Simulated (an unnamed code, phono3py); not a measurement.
# NaCl: lattice thermal conductivity, RTA xx against temperature, fitted and tested on a withheld row

The database entry behind the starting cell differs from later determinations by our own check (an axis about 0.4 % short against later determinations), so it need not match the best structure at ambient conditions.

System: NaCl, 1 Na and 1 Cl in the cell, space group Fm-3m. Cell as run: a = 3.864, b = 3.864, c = 3.864 Å, angles 60.0, 60.0, 60.0°, 2 atoms. From the study “NaCl (Fm-3m): lattice thermal conductivity”.

Method: DFT LDA, scalar-relativistic, plane waves, PAW; PAW set soft_1 (unnamed code). Settings shared by all rows: cutoff 420 eV, 6×6×6 k-mesh, fixed occupations, search for lower states off, third order supercell 3×3×3, pair cutoff 4.882 Å, distances inside cutoff 3, atoms in the supercell 54, q-mesh of the transport sums 19×19×19, isotopes natural, dipole term asked on, 6×6×6 q-mesh, PAW set soft 1. The program's warnings: rigid motions undeclared and third order batch solves more supercells. A measured thermal conductivity near room temperature is 7.1 W/m/K (arXiv:1611.05714); the calculated 11.1 W/m/K differs by +57 %. The relaxed cell is 8 % smaller in volume than the database cell, which stiffens most phonons and usually raises κ; no run here tested that. Four-phonon, defect and boundary scattering, which are left out, would lower the calculated value; thermal expansion is left out too. The conductivities include the coherence part between close branches; the shares for grains, isotopes, branches and paths are of the relaxation-time populations alone.

The table, with one value held back:

| temperature (K) | lattice thermal conductivity, RTA xx (W/m/K) |
| --- | --- |
| 100 | 26.62 |
| 150 | 17.95 |
| 200 | 13.66 |
| 300 | ? |
| 400 | 7.09 |
| 500 | 5.76 |
| 600 | 4.86 |
| 800 | 3.73 |

Q: Fit the rows given and predict the lattice thermal conductivity, RTA xx at temperature = 300 K.

**Law.** When phonons scatter mainly on other phonons, their number grows with T and κ falls roughly as 1/T at high temperature, a straight line of ln κ against ln T. Only rows from 300 K up are used. In symbols, ln κ = c0 + c1 ln T, with lattice thermal conductivity, RTA xx in W/m/K.

**Fit.** Least squares on 4 rows: the means are 6.3219 for ln T and 1.65175 for ln κ; the sums about the means are Sxx = 0.257854 and Sxy = -0.238993. So c1 = Sxy/Sxx = -0.92685 and c0 = 1.65175 − c1 × 6.3219 = 7.5112.

| temperature (K) | ln T | ln κ | computed | fit | computed − fit |
| --- | --- | --- | --- | --- | --- |
| 400 | 5.9915 | 1.9587 | 7.09 | 7.085 | 0.005 |
| 500 | 6.2146 | 1.7509 | 5.76 | 5.762 | -0.002 |
| 600 | 6.3969 | 1.5810 | 4.86 | 4.866 | -0.006 |
| 800 | 6.6846 | 1.3164 | 3.73 | 3.727 | 0.003 |

The exponent is c1 = -0.927, against −1 for the simple law.

**Prediction.** At temperature = 300 K, ln T = 5.7038, the fit gives ln κ = 2.2246, so the law predicts 9.250 W/m/K. The computed value is 9.30 W/m/K, 0.050 above the prediction (0.5 % of it). The row lies beyond the fitted rows, so this is an extrapolation.

Cost of the run (unnamed code, finite-displacement phonons and thermal conductivity, LDA, NaCl, 2 atoms in the unit cell, k-mesh 6×6×6, cutoff 420 eV, q-mesh 6×6×6, third-order supercell 3×3×3, dense mesh 19×19×19): 20 min of wall time on 8 threads of Arm Neoverse V2, shared host.

[Hosts, paths, dates, database ids (printed as entryN), source tags and the programs' standing remarks are cut or masked in the printed files.]

[A step with changed settings may run another functional than the one named; its input shows which.]
